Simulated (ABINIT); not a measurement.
## One-shot and iterated GW across 7 crystals

Aim: the change of gap from eigenvalue and quasiparticle self-consistency over a set of crystals.

Gaps and energies not marked as measured are computed: ABINIT 10.8.3, plane waves, norm-conserving files.

## Step 1: Method

Loops that did not settle are left out of this table. Each loop was run until the gap settled to 0.01 to 0.02 eV. evGW0 updates the levels in G alone, evGW those in G and W, QSGW levels and orbitals. Where a scheme ran at other bands or cutoff, its change from its own G0W0 step is added to the G0W0 column.

One of the inputs, for K2PtC2 (P-3m1):

```
acell 3*1.0 Angstrom
rprim 
  5.138339320813 -0.000000000003 0.000000000000
  -2.569169660404 4.449932385090 0.000000000000
  0.000000000000 0.000000000000 5.194543300000
ntypat 3
znucl 19 78 6
natom 5
typat 1 1 2 3 3
xred 
  0.333333333333 0.666666666667 0.778237730000
  0.666666666667 0.333333333333 0.221762270000
  0.000000000000 0.000000000000 0.500000000000
  0.000000000000 0.000000000000 0.877886530000
  0.000000000000 0.000000000000 0.122113470000
pp_dirpath "pseudos"
pseudos "K.upf, Pt.upf, C.upf"
ecut 37
ngkpt 3 3 2
nshiftk 1
shiftk 0 0 0
kptopt 1
chksymbreak 0
istwfk *1
occopt 1
irdwfk 1
optdriver 4
nband 100
gwcalctyp 0
ecutsigx 37
symsigma 1
nkptgw 3
kptgw 
  0.0000000000 0.0000000000 0.5000000000
  0.3333333333 0.0000000000 0.5000000000
  0.0000000000 0.0000000000 0.0000000000
bdgw 
  21 24
  21 24
  21 24
ecuteps 3.9
irdscr 1
ppmodel 1
indata_prefix "in"
outdata_prefix "out"
tmpdata_prefix "tmp"
```

## Step 2: The crystals

```tsv
crystal	space group	atoms	Å³/atom	start	mesh	bands	screening cutoff (eV)
K2PtC2 (P-3m1)	P-3m1	5	23.8	LDA	3×3×2	100	106.1
HgS (P3_221)	P3_221	6	27.6	PBE	3×3×2	157	103.4
Ag3SI (R3)	R3	5	23.1	LDA	2×2×2	175	130.6
H6PbCNCl3 (Pm)	Pm	12	16.2	PBEsol	2×2×2	167	103.4
KF (Pm-3m)	Pm-3m	2	17.3	LDA	4×4×4	40	106.1
NiO2 (P-3m1)	P-3m1	3	10.4	LDA	3×3×2	35	106.1
Be3N2 (R3m)	R3m	5	6.8	LDA	6×6×6	74	130.6
```

## Step 3: Gaps on the mesh

In eV.

```tsv
crystal	start	G0W0	evGW0	evGW
K2PtC2 (P-3m1)	1.14	1.86	1.95	2.11
HgS (P3_221)	1.68	2.73	2.85	3.08
Ag3SI (R3)	0.52	1.17	1.25	1.38
H6PbCNCl3 (Pm)	2.46	4.08	4.30	4.78
KF (Pm-3m)	5.94	9.95	10.60	11.85
NiO2 (P-3m1)	1.12	2.05	2.20	2.61
Be3N2 (R3m)	2.73	4.20	4.42	4.75
```

## Step 4: Differences

```tsv
treatment	crystals	mean change from G0W0 (eV)	least	most	mean change (% of the gap)
evGW0	7	+0.22	+0.08	+0.64	+6
evGW	7	+0.65	+0.22	+1.89	+17
```

## Step 5: Summary of results

```yaml
crystals: 7
nearest_to_g0w0: evGW0, +0.22 eV on average
farthest_from_g0w0: evGW, +0.65 eV on average
```

What this shows: Against G0W0 the mean changes are +0.22 eV (evGW0) and +0.65 eV (evGW). Updating W usually weakens the screening, since the gap it sees is wider. Relative to its gap, NiO2 (P-3m1) responds most to evGW: +0.56 eV on 2.05 eV. For evGW0 the change grows with the gap (correlation 0.99). For evGW the change grows with the gap (correlation 0.97). Vertex terms are left out. For K2PtC2 and NiO2: with d states at the gap, one-shot GW leans hard on its start. For Ag3SI, H6PbCNCl3, HgS and K2PtC2: the many-body steps are scalar-relativistic: spin-orbit coupling is not in them. For K2PtC2 and NiO2: the runs have no spin polarisation. For a closed low-spin shell that is the natural state; where a d or f shell is open it is a constraint, and the gap is then not the crystal's own. In the updated screening the q = 0 part is built from Kohn-Sham bands under a rigid shift, the other q from the quasiparticle levels.

Wall times in the study that this comes from, which may hold more runs than are used here (ABINIT), on shared hosts:

| run | level | formula | atoms | k-mesh | cutoff | bands | screening cutoff | frequencies | hardware | runs | wall time |
| --- | --- | --- | --- | --- | --- | --- | --- | --- | --- | --- | --- |
| SCF | LDA | Be3N2; Ag3SI; K2PtC2 | 5 | 4×4×4 to 8×8×8 | 37 Ha to 39 Ha | – | – | – | 4 MPI ranks of Arm Neoverse V1 | 3 | 59 to 88 s each |
| bands | LDA | Be3N2; Ag3SI | 5 | – | 38 Ha to 39 Ha | – | – | – | 4 MPI ranks of Arm Neoverse V1 | 2 | 23 s to 2.4 min each |
| states at fixed density | LDA | Be3N2; Ag3SI; K2PtC2 | 5 | 2×2×2 to 6×6×6 | 37 Ha to 39 Ha | 82 to 191 | – | – | 4 MPI ranks of Arm Neoverse V1 | 3 | 75 s to 2.3 min each |
| screening | LDA | Be3N2; Ag3SI; K2PtC2 | 5 | 2×2×2 to 6×6×6 | 37 Ha to 39 Ha | 74 to 175 | 3.9 Ha to 4.8 Ha | plasmon pole | 4 MPI ranks of Arm Neoverse V1 | 3 | 47 s to 9.1 min each |
| G0W0 self-energy | LDA | Be3N2; Ag3SI; K2PtC2 | 5 | 2×2×2 to 6×6×6 | 37 Ha to 39 Ha | 74 to 175 | 3.9 Ha to 4.8 Ha | plasmon pole | 4 MPI ranks of Arm Neoverse V1 | 3 | 17 to 27 s each |
| evGW0 self-energy, one cycle | LDA | Be3N2; Ag3SI; K2PtC2 | 5 | 2×2×2 to 6×6×6 | 37 Ha to 39 Ha | 74 to 175 | 3.9 Ha to 4.8 Ha | plasmon pole | 4 MPI ranks of Arm Neoverse V1 | 10 | 1.7 to 22 min each |
| screening, one cycle | LDA | Be3N2; Ag3SI; K2PtC2 | 5 | 2×2×2 to 6×6×6 | 37 Ha to 39 Ha | 74 to 175 | 3.9 Ha to 4.8 Ha | plasmon pole | 4 MPI ranks of Arm Neoverse V1 | 18 | 12 s to 9.6 min each |
| evGW self-energy, one cycle | LDA | Be3N2; Ag3SI; K2PtC2 | 5 | 2×2×2 to 6×6×6 | 37 Ha to 39 Ha | 74 to 175 | 3.9 Ha to 4.8 Ha | plasmon pole | 4 MPI ranks of Arm Neoverse V1 | 9 | 1.7 to 22 min each |
| SCF | LDA | NiO2 | 3 | 9×9×4 | 45 Ha | – | – | – | 4 MPI ranks of Arm Neoverse N1 | 1 | 43 s |
| bands | LDA | NiO2 | 3 | – | 45 Ha | – | – | – | 4 MPI ranks of Arm Neoverse N1 | 1 | 31 s |
| states at fixed density | LDA | NiO2 | 3 | 3×3×2 | 45 Ha | 39 | – | – | 4 MPI ranks of Arm Neoverse N1 | 1 | 8.5 s |
| screening | LDA | NiO2 | 3 | 3×3×2 | 45 Ha | 35 | 3.9 Ha | plasmon pole | 4 MPI ranks of Arm Neoverse N1 | 1 | 6 s |
| G0W0 self-energy | LDA | NiO2 | 3 | 3×3×2 | 45 Ha | 35 | 3.9 Ha | plasmon pole | 4 MPI ranks of Arm Neoverse N1 | 1 | 4.7 s |
| evGW0 self-energy, one cycle | LDA | NiO2 | 3 | 3×3×2 | 45 Ha | 35 | 3.9 Ha | plasmon pole | 4 MPI ranks of Arm Neoverse N1 | 4 | 19 to 20 s each |
| screening, one cycle | LDA | NiO2 | 3 | 3×3×2 | 45 Ha | 35 | 3.9 Ha | plasmon pole | 4 MPI ranks of Arm Neoverse N1 | 6 | 4.2 to 4.8 s each |
| evGW self-energy, one cycle | LDA | NiO2 | 3 | 3×3×2 | 45 Ha | 35 | 3.9 Ha | plasmon pole | 4 MPI ranks of Arm Neoverse N1 | 3 | 18 to 19 s each |
| SCF | LDA | KF | 2 | 6×6×6 | 36 Ha | – | – | – | 4 MPI ranks of Arm Neoverse V2 | 1 | 5 s |
| bands | LDA | KF | 2 | – | 36 Ha | – | – | – | 4 MPI ranks of Arm Neoverse V2 | 1 | 6.4 s |
| states at fixed density | LDA | KF | 2 | 4×4×4 | 36 Ha | 44 | – | – | 4 MPI ranks of Arm Neoverse V2 | 1 | 5.5 s |
| screening | LDA | KF | 2 | 4×4×4 | 36 Ha | 40 | 3.9 Ha | plasmon pole | 4 MPI ranks of Arm Neoverse V2 | 1 | 5.5 s |
| G0W0 self-energy | LDA | KF | 2 | 4×4×4 | 36 Ha | 40 | 3.9 Ha | plasmon pole | 4 MPI ranks of Arm Neoverse V2 | 1 | 2.7 s |
| evGW0 self-energy, one cycle | LDA | KF | 2 | 4×4×4 | 36 Ha | 40 | 3.9 Ha | plasmon pole | 4 MPI ranks of Arm Neoverse V2 | 3 | 18 s each |
| screening, one cycle | LDA | KF | 2 | 4×4×4 | 36 Ha | 40 | 3.9 Ha | plasmon pole | 4 MPI ranks of Arm Neoverse V2 | 7 | 2.4 to 4.8 s each |
| evGW self-energy, one cycle | LDA | KF | 2 | 4×4×4 | 36 Ha | 40 | 3.9 Ha | plasmon pole | 4 MPI ranks of Arm Neoverse V2 | 3 | 18 s each |
| SCF | PBEsol | H6PbCNCl3 | 12 | 4×4×4 | 37 Ha | – | – | – | 8 MPI ranks of AMD EPYC 7B13 (Zen 3) | 1 | 2.2 min |
| bands | PBEsol | H6PbCNCl3 | 12 | – | 37 Ha | – | – | – | 8 MPI ranks of AMD EPYC 7B13 (Zen 3) | 1 | 71 s |
| states at fixed density | PBEsol | H6PbCNCl3 | 12 | 2×2×2 | 37 Ha | 183 | – | – | 8 MPI ranks of AMD EPYC 7B13 (Zen 3) | 1 | 3.2 min |
| screening | PBEsol | H6PbCNCl3 | 12 | 2×2×2 | 37 Ha | 167 | 3.8 Ha | plasmon pole | 8 MPI ranks of AMD EPYC 7B13 (Zen 3) | 1 | 92 s |
| G0W0 self-energy | PBEsol | H6PbCNCl3 | 12 | 2×2×2 | 37 Ha | 167 | 3.8 Ha | plasmon pole | 8 MPI ranks of AMD EPYC 7B13 (Zen 3) | 1 | 21 s |
| evGW0 self-energy, one cycle | PBEsol | H6PbCNCl3 | 12 | 2×2×2 | 37 Ha | 167 | 3.8 Ha | plasmon pole | 8 MPI ranks of AMD EPYC 7B13 (Zen 3) | 4 | 5.4 min each |
| screening, one cycle | PBEsol | H6PbCNCl3 | 12 | 2×2×2 | 37 Ha | 167 | 3.8 Ha | plasmon pole | 8 MPI ranks of AMD EPYC 7B13 (Zen 3) | 6 | 54 s to 1.7 min each |
| evGW self-energy, one cycle | PBEsol | H6PbCNCl3 | 12 | 2×2×2 | 37 Ha | 167 | 3.8 Ha | plasmon pole | 8 MPI ranks of AMD EPYC 7B13 (Zen 3) | 3 | 5.4 min each |
| SCF | PBE | HgS | 6 | 3×3×2 | 29 Ha | – | – | – | 4 MPI ranks of Arm Neoverse V1 | 1 | 50 s |
| bands | PBE | HgS | 6 | – | 29 Ha | – | – | – | 4 MPI ranks of Arm Neoverse V1 | 1 | 1.7 min |
| states at fixed density | PBE | HgS | 6 | 3×3×2 | 29 Ha | 171 | – | – | 4 MPI ranks of Arm Neoverse V1 | 1 | 2.3 min |
| screening | PBE | HgS | 6 | 3×3×2 | 29 Ha | 157 | 3.8 Ha | plasmon pole | 4 MPI ranks of Arm Neoverse V1 | 1 | 2.5 min |
| G0W0 self-energy | PBE | HgS | 6 | 3×3×2 | 29 Ha | 157 | 3.8 Ha | plasmon pole | 4 MPI ranks of Arm Neoverse V1 | 1 | 22 s |
| evGW0 self-energy, one cycle | PBE | HgS | 6 | 3×3×2 | 29 Ha | 157 | 3.8 Ha | plasmon pole | 4 MPI ranks of Arm Neoverse V1 | 4 | 10 min each |
| screening, one cycle | PBE | HgS | 6 | 3×3×2 | 29 Ha | 157 | 3.8 Ha | plasmon pole | 4 MPI ranks of Arm Neoverse V1 | 6 | 72 to 82 s each |
| evGW self-energy, one cycle | PBE | HgS | 6 | 3×3×2 | 29 Ha | 157 | 3.8 Ha | plasmon pole | 4 MPI ranks of Arm Neoverse V1 | 3 | 10 min each |

Each time is that of one step. Some steps read the files of earlier runs, which need not all be listed here.

[Logs are printed without paths, hosts, clocks, repeated set-up lines and the standing remarks that a program may print on its own settings, such as how far it seeks lower states.]

[Left out beforehand: crystals with runaway screening, known faults of the files or negative or very small gaps, and measured values struck by readers.]

[Hosts, paths, dates, database ids (printed as entryN), source tags and the programs' standing remarks are cut or masked in the printed files.]
